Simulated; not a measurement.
## NbPO5 (P4/n): the host for defect calculations

Aim: the runs on the perfect crystal NbPO5 (P4/n) that a defect calculation needs first.

Method: plane-wave PAW DFT, PBEsol; single point of the host's primitive cell on a dense mesh, in the first sound run; inputs show where later runs differ.

## 1. The structure

The structure is tetragonal, space group P4/nmm (No. 129). Conventional cell: a = 6.448 Å, b = 6.448 Å, c = 4.072 Å, α = 90.00°, β = 90.00°, γ = 90.00°. Nearest to Nb lie 5 O at 1.77 to 1.98 Å. Nearest to P lie 4 O at 1.54 Å. Nearest to O lie 1 Nb at 1.77 Å. O has 1 P at 1.54 Å and 1 Nb at 1.98 Å nearest. Farther neighbours and most contacts between anions are not listed. That group holds within 0.01 Å; judged at 0.001 Å it is P4/n (No. 85).

## 2. Primitive cell on a dense mesh

A dense mesh gives the host's converged energy, against which the supercell's sampling is tested.

Input file dense/input.yaml:

```yaml
crystal:
  lattice:
    - [6.4484897005, 0.0, 0.0]
    - [0.0, 6.4484897005, 0.0]
    - [0.0, 0.0, 4.0720902235]
  atoms:
    - { symbol: Nb, position: [0.5, 0.0, 0.221429405] }
    - { symbol: Nb, position: [0.0, 0.5, 0.778570595] }
    - { symbol: P, position: [0.5, 0.5, 0.5] }
    - { symbol: P, position: [0.0, 0.0, 0.5] }
    - { symbol: O, position: [0.5, 0.0, 0.7870080885] }
    - { symbol: O, position: [0.0, 0.5, 0.2129919115] }
    - { symbol: O, position: [0.0002760645, 0.8049154129, 0.716345768] }
    - { symbol: O, position: [0.9997239355, 0.1950845871, 0.716345768] }
    - { symbol: O, position: [0.6950845871, 0.5002760645, 0.716345768] }
    - { symbol: O, position: [0.3049154129, 0.4997239355, 0.716345768] }
    - { symbol: O, position: [0.4997239355, 0.6950845871, 0.283654232] }
    - { symbol: O, position: [0.5002760645, 0.3049154129, 0.283654232] }
    - { symbol: O, position: [0.8049154129, 0.9997239355, 0.283654232] }
    - { symbol: O, position: [0.1950845871, 0.0002760645, 0.283654232] }
basis:
  ecutwfc: 420
  xc_grid: 2
hamiltonian:
  xc: pbesol
kpoints:
  mp_grid: { grid: [5, 5, 7] }
scf:
  occupations: { method: fermi_dirac, width: 0.01 }
  max_iter: 80
```

Started as:

```bash
dft run input.yaml --threads 4 --pin off --max-ram 7536MiB --backend cpu --events-out ev --progress --plain --runs-dir out
```

Numbers of over 12 decimals in the logs are rounded to 6 here.

The program printed:

```text
Engine: dft, x86_64-unknown-linux-gnu
Pseudopotentials: kind: paw
Pseudopotential: Nb, paw, valence charge 13, recommended cutoff 420 eV (normal), Nb.paw
Pseudopotential: P, paw, valence charge 5, recommended cutoff 420 eV (normal), P.paw
Pseudopotential: O, paw, valence charge 6, recommended cutoff 420 eV (normal), O.paw
Functional definition: PBEsol
  exchange = pbesol_x
  correlation = pbesol_c
Crystal: 14 atoms, lattice volume = 169.330 Å³
Basis set: ecut = 420 eV, 3345 PW (Γ), exchange–correlation on 90×90×60 points (8 copies of the dense FFT grid, shifted against one another)
Bands: 62, of which v1, the nominal top of the filled ones, is band 48 counted from 1 (47 counted from 0)
Symmetry: 8 space group operations
Space group: P4/n (ITA 85), of the structure as read, at distance tolerance 5.5e-5 Å
k-points: 28 of 175
Non-local potential: Nb, projectors of the file, l = 0: 3, l = 1: 2, l = 2: 2, l = 3: 1
Non-local potential: P, projectors of the file, l = 0: 2, l = 1: 2, l = 2: 2
Non-local potential: O, projectors of the file, l = 0: 2, l = 1: 2, l = 2: 1
PAW form: soft (Blöchl's): semilocal exchange-correlation on the pseudo side does not see the compensation charge
PAW frozen core: Nb, regenerated for the run's functional, and the local potential with it (the file was generated under x = pbe(κ = 0.804, μ = 0.219515), c = pbe(β = 0.066725))
PAW frozen core: P, regenerated for the run's functional, and the local potential with it (the file was generated under x = pbe(κ = 0.804, μ = 0.219515), c = pbe(β = 0.066725))
PAW frozen core: O, regenerated for the run's functional, and the local potential with it (the file was generated under x = pbe(κ = 0.804, μ = 0.219515), c = pbe(β = 0.066725))
PAW one-centre angular grid: Nb, 590 points (default); XC on 64 Gauss nodes
PAW one-centre angular grid: P, 110 points (default); XC on 64 Gauss nodes
PAW one-centre angular grid: O, 110 points (default); XC on 64 Gauss nodes
Initial density: superposition of atomic densities (neutral atoms: chi_scale 0, normalization atom), corrected by the library's trained network
Initial wavefunctions: pseudopotential atomic-orbital guess
Functional: x = pbesol(κ = 0.804, μ = 0.123457), c = pbesol(β = 0.046)
SCF iter   1: F=—  HF=-16089.424499 eV  |F-HF|=—  |Δ(HF+E_count)|=         —  Δρ=1.54e-2  dr2=3.32e-1  ethr=1.77e-3  ⟨swp⟩=7.2  Hψ=8286  notcnv=0  defer=55
preconditioner: auto → Resta (q_TF=auto, 2.482 Å⁻¹)  ε∞=4.6  [insulator: Δε(μ)=3.117 eV  Ē_g=13.486 eV  σ=0.010 eV  W_gap=1.00  n_scr=38 (ndim 8)  ℏωp=25.5 eV  f_vac=0.075  D(μ)=0.00/eV (n_scr^D=0)  ε∞_Penn≈4.6]
SCF iter   2: F=—  HF=-16089.356599 eV  |F-HF|=—  |Δ(HF+E_count)|=   6.79e-2  Δρ=5.04e-3  dr2=4.46e-2  ethr=3.46e-4  ⟨swp⟩=2.8  Hψ=3100  notcnv=0  defer=215
SCF iter   3: F=—  HF=-16089.349190 eV  |F-HF|=—  |Δ(HF+E_count)|=   7.41e-3  Δρ=1.59e-3  dr2=3.37e-3  ethr=4.64e-5  ⟨swp⟩=3.0  Hψ=2755  notcnv=0  defer=75
automatic band count: iteration 3 solves 57 bands in place of 62: the levels show a gap, and the empty bands left out lie too high to hold charge; the band table lists the bands solved (type scf.n_extra_bands for more)
SCF iter   4: F=—  HF=-16089.349095 eV  |F-HF|=—  |Δ(HF+E_count)|=   9.49e-5  Δρ=7.45e-4  dr2=7.85e-4  ethr=3.51e-6  ⟨swp⟩=2.5  Hψ=2734  notcnv=0  defer=75
SCF iter   5: F=—  HF=-16089.349148 eV  |F-HF|=—  |Δ(HF+E_count)|=   5.24e-5  Δρ=2.29e-4  dr2=7.79e-5  ethr=8.18e-7  ⟨swp⟩=2.6  Hψ=2737  notcnv=0  defer=75
SCF iter   6: F=—  HF=-16089.349142 eV  |F-HF|=—  |Δ(HF+E_count)|=   6.09e-6  Δρ=4.50e-5  dr2=4.25e-6  ethr=8.11e-8  ⟨swp⟩=2.0  Hψ=2356  notcnv=0  defer=75
SCF iter   7: F=—  HF=-16089.349146 eV  |F-HF|=—  |Δ(HF+E_count)|=   4.04e-6  Δρ=1.75e-5  dr2=5.13e-7  ethr=4.42e-9  ⟨swp⟩=2.1  Hψ=2547  notcnv=0  defer=75
SCF iter   8: F=-16089.349146 eV  HF=-16089.349146 eV  |F-HF|=2.31e-8  |Δ(HF+E_count)|=   2.10e-7  Δρ=2.92e-6  dr2=1.55e-8  ethr=1.76e-10  ⟨swp⟩=3.0  Hψ=3361  notcnv=0
SCF 1 converged in 8 iterations: F = -16089.349146 eV  dr2 = 1.55e-8
  greatest PAW one-centre occupation: 0.998 electrons in one spin orbital (limit 2), on the Nb atom at site 1 (counted from 0), in its partial waves of l = 0
SCF converged after 8 iterations
Free energy (F): -16089.349146 eV
Harris-Foulkes:  -16089.349146 eV  (|F-HF|=2.31e-8)
Internal energy: -16089.349146 eV  (E = F + TS)
E sigma→0 (E₀):  -16089.349146 eV
Fermi energy:    7.246675 eV
--- Per-component energies (eV) ---
  E_band       = -606.998921
  E_kinetic    = 2703.636269
  E_local      = -6444.210664  (includes V_loc(G=0)·N_el)
  E_nonlocal   = 777.705893
  E_hartree    = 2214.335952
  E_xc         = -1200.347787
  E_vxc        = -1481.919582  (∫ρ·V_xc dr)
  E_paw        = -8668.044318  (= ΣΔE_a)
  E_vpaw       = -590.910510  (= ΣTr[D̂ρ^β])
  E_aug_tail   = 0.024729  (compensation charges beyond the density's cutoff)
  E_ewald      = -5473.271708
  E_core_change = 0.822489  (= ΣΔE_core)
  E_smearing   = -0.000000  (= −TS)
  E_closure    = -0.000000  (closes the sum)
  Σ components = -16089.349146   (vs F -16089.349146, Δ=0.00e0)
```

Elapsed: 2.1 s, on 4 threads of Intel Xeon 6975P-C (Granite Rapids), shared host; peak memory 0.71 GiB; 7.5 s of CPU time.

The column dr2 measures how far the density is from self-consistency, as an energy; F and HF (Harris–Foulkes) agree once it is small.

## 3. Self-consistent run

This step: plane-wave PAW DFT, PBEsol; single point of the defect-free supercell, a test of its k-points.

System of this step: NbPO5 (P4/n). The cell holds 126 atoms: 18 Nb, 18 P and 90 O. Its edges and angles: a = 14.419 Å, b = 9.120 Å, c = 12.216 Å, α = 90.0°, β = 90.0°, γ = 108.4°.

Input file pristine.sampling/input.yaml:

```yaml
crystal:
  lattice:
    - [12.896979401, 6.4484897005, 0.0]
    - [-6.4484897005, 6.4484897005, 0.0]
    - [0.0, 0.0, 12.2162706704]
  atoms:
    - { symbol: Nb, position: [0.1666666667, 0.8333333333, 0.0738098017] }
    - { symbol: Nb, position: [0.5, 0.5, 0.0738098017] }
    - { symbol: Nb, position: [0.8333333333, 0.1666666667, 0.0738098017] }
    - { symbol: Nb, position: [0.1666666667, 0.3333333333, 0.2595235317] }
    - { symbol: Nb, position: [0.5, 0.0, 0.2595235317] }
    - { symbol: Nb, position: [0.8333333333, 0.6666666667, 0.2595235317] }
    - { symbol: P, position: [0.0, 0.5, 0.1666666667] }
    - { symbol: P, position: [0.3333333333, 0.1666666667, 0.1666666667] }
    - { symbol: P, position: [0.6666666667, 0.8333333333, 0.1666666667] }
    - { symbol: P, position: [0.0, 0.0, 0.1666666667] }
    - { symbol: P, position: [0.3333333333, 0.6666666667, 0.1666666667] }
    - { symbol: P, position: [0.6666666667, 0.3333333333, 0.1666666667] }
    - { symbol: O, position: [0.1666666667, 0.8333333333, 0.2623360295] }
    - { symbol: O, position: [0.5, 0.5, 0.2623360295] }
    - { symbol: O, position: [0.8333333333, 0.1666666667, 0.2623360295] }
    - { symbol: O, position: [0.1666666667, 0.3333333333, 0.0709973038] }
    - { symbol: O, position: [0.5, 0.0, 0.0709973038] }
    - { symbol: O, position: [0.8333333333, 0.6666666667, 0.0709973038] }
    - { symbol: O, position: [0.2683971591, 0.5365182537, 0.2387819227] }
    - { symbol: O, position: [0.6017304924, 0.2031849204, 0.2387819227] }
    - { symbol: O, position: [0.9350638258, 0.869851587, 0.2387819227] }
    - { symbol: O, position: [0.0649361742, 0.130148413, 0.2387819227] }
    - { symbol: O, position: [0.3982695076, 0.7968150796, 0.2387819227] }
    - { symbol: O, position: [0.7316028409, 0.4634817463, 0.2387819227] }
    - { symbol: O, position: [0.0651202172, 0.4351558473, 0.2387819227] }
    - { symbol: O, position: [0.3984535506, 0.1018225139, 0.2387819227] }
    - { symbol: O, position: [0.7317868839, 0.7684891806, 0.2387819227] }
    - { symbol: O, position: [0.2682131161, 0.2315108194, 0.2387819227] }
    - { symbol: O, position: [0.6015464494, 0.8981774861, 0.2387819227] }
    - { symbol: O, position: [0.9348797828, 0.5648441527, 0.2387819227] }
[... 90 atom lines left out ...]
    - { symbol: O, position: [0.2682131161, 0.7315108194, 0.7612180773] }
    - { symbol: O, position: [0.6015464494, 0.3981774861, 0.7612180773] }
    - { symbol: O, position: [0.9348797828, 0.0648441527, 0.7612180773] }
    - { symbol: O, position: [0.0651202172, 0.9351558473, 0.7612180773] }
    - { symbol: O, position: [0.3984535506, 0.6018225139, 0.7612180773] }
    - { symbol: O, position: [0.7317868839, 0.2684891806, 0.7612180773] }
basis:
  ecutwfc: 420
  xc_grid: 2
hamiltonian:
  xc: pbesol
kpoints:
  mp_grid: { grid: [1, 1, 1] }
scf:
  occupations: { method: fermi_dirac, width: 0.01 }
  max_iter: 80
```

The program printed:

```text
[...]
Crystal: 126 atoms, lattice volume = 1523.968 Å³
Basis set: ecut = 420 eV, 29799 PW (Γ), exchange–correlation on 200×128×180 points (8 copies of the dense FFT grid, shifted against one another)
Bands: 558, of which v1, the nominal top of the filled ones, is band 432 counted from 1 (431 counted from 0)
Symmetry: 36 space group operations
[...]
k-points: 1
[...]
SCF iter   1: F=—  HF=-144803.893990 eV  |F-HF|=—  |Δ(HF+E_count)|=         —  Δρ=1.46e-2  dr2=2.61e0  ethr=1.77e-3  ⟨swp⟩=6.0  Hψ=2584  notcnv=0  defer=54
[...]
SCF iter   8: F=-144803.277733 eV  HF=-144803.277733 eV  |F-HF|=1.67e-7  |Δ(HF+E_count)|=   1.76e-6  Δρ=2.93e-6  dr2=1.63e-7  ethr=1.16e-10  ⟨swp⟩=3.0  Hψ=1202  notcnv=0
SCF 1 converged in 8 iterations: F = -144803.277733 eV  dr2 = 1.63e-7
[...]
SCF converged after 8 iterations
Free energy (F): -144803.277733 eV
[...]
Internal energy: -144803.277733 eV  (E = F + TS)
E sigma→0 (E₀):  -144803.277733 eV
Fermi energy:    7.273808 eV
[...]
```

Wall time 8.7 s (4 threads); peak memory 2.4 GiB; 32 s of CPU time.

This step gave:

```yaml
energy_over_dense_mesh: 0.006862 eV/atom
```

[end of part 1 of 3]

[Logs are printed without paths, hosts, clocks, repeated set-up lines and the standing remarks that a program may print on its own settings, such as how far it seeks lower states.]

[Hosts, paths, dates, database ids (printed as entryN), source tags and the programs' standing remarks are cut or masked in the printed files.]

[Runs of the host that timed out are not shown.]

[For some hosts the program warned that the k-mesh of the response run may be too coarse for force constants and the static dielectric constant; such warnings are not always shown.]
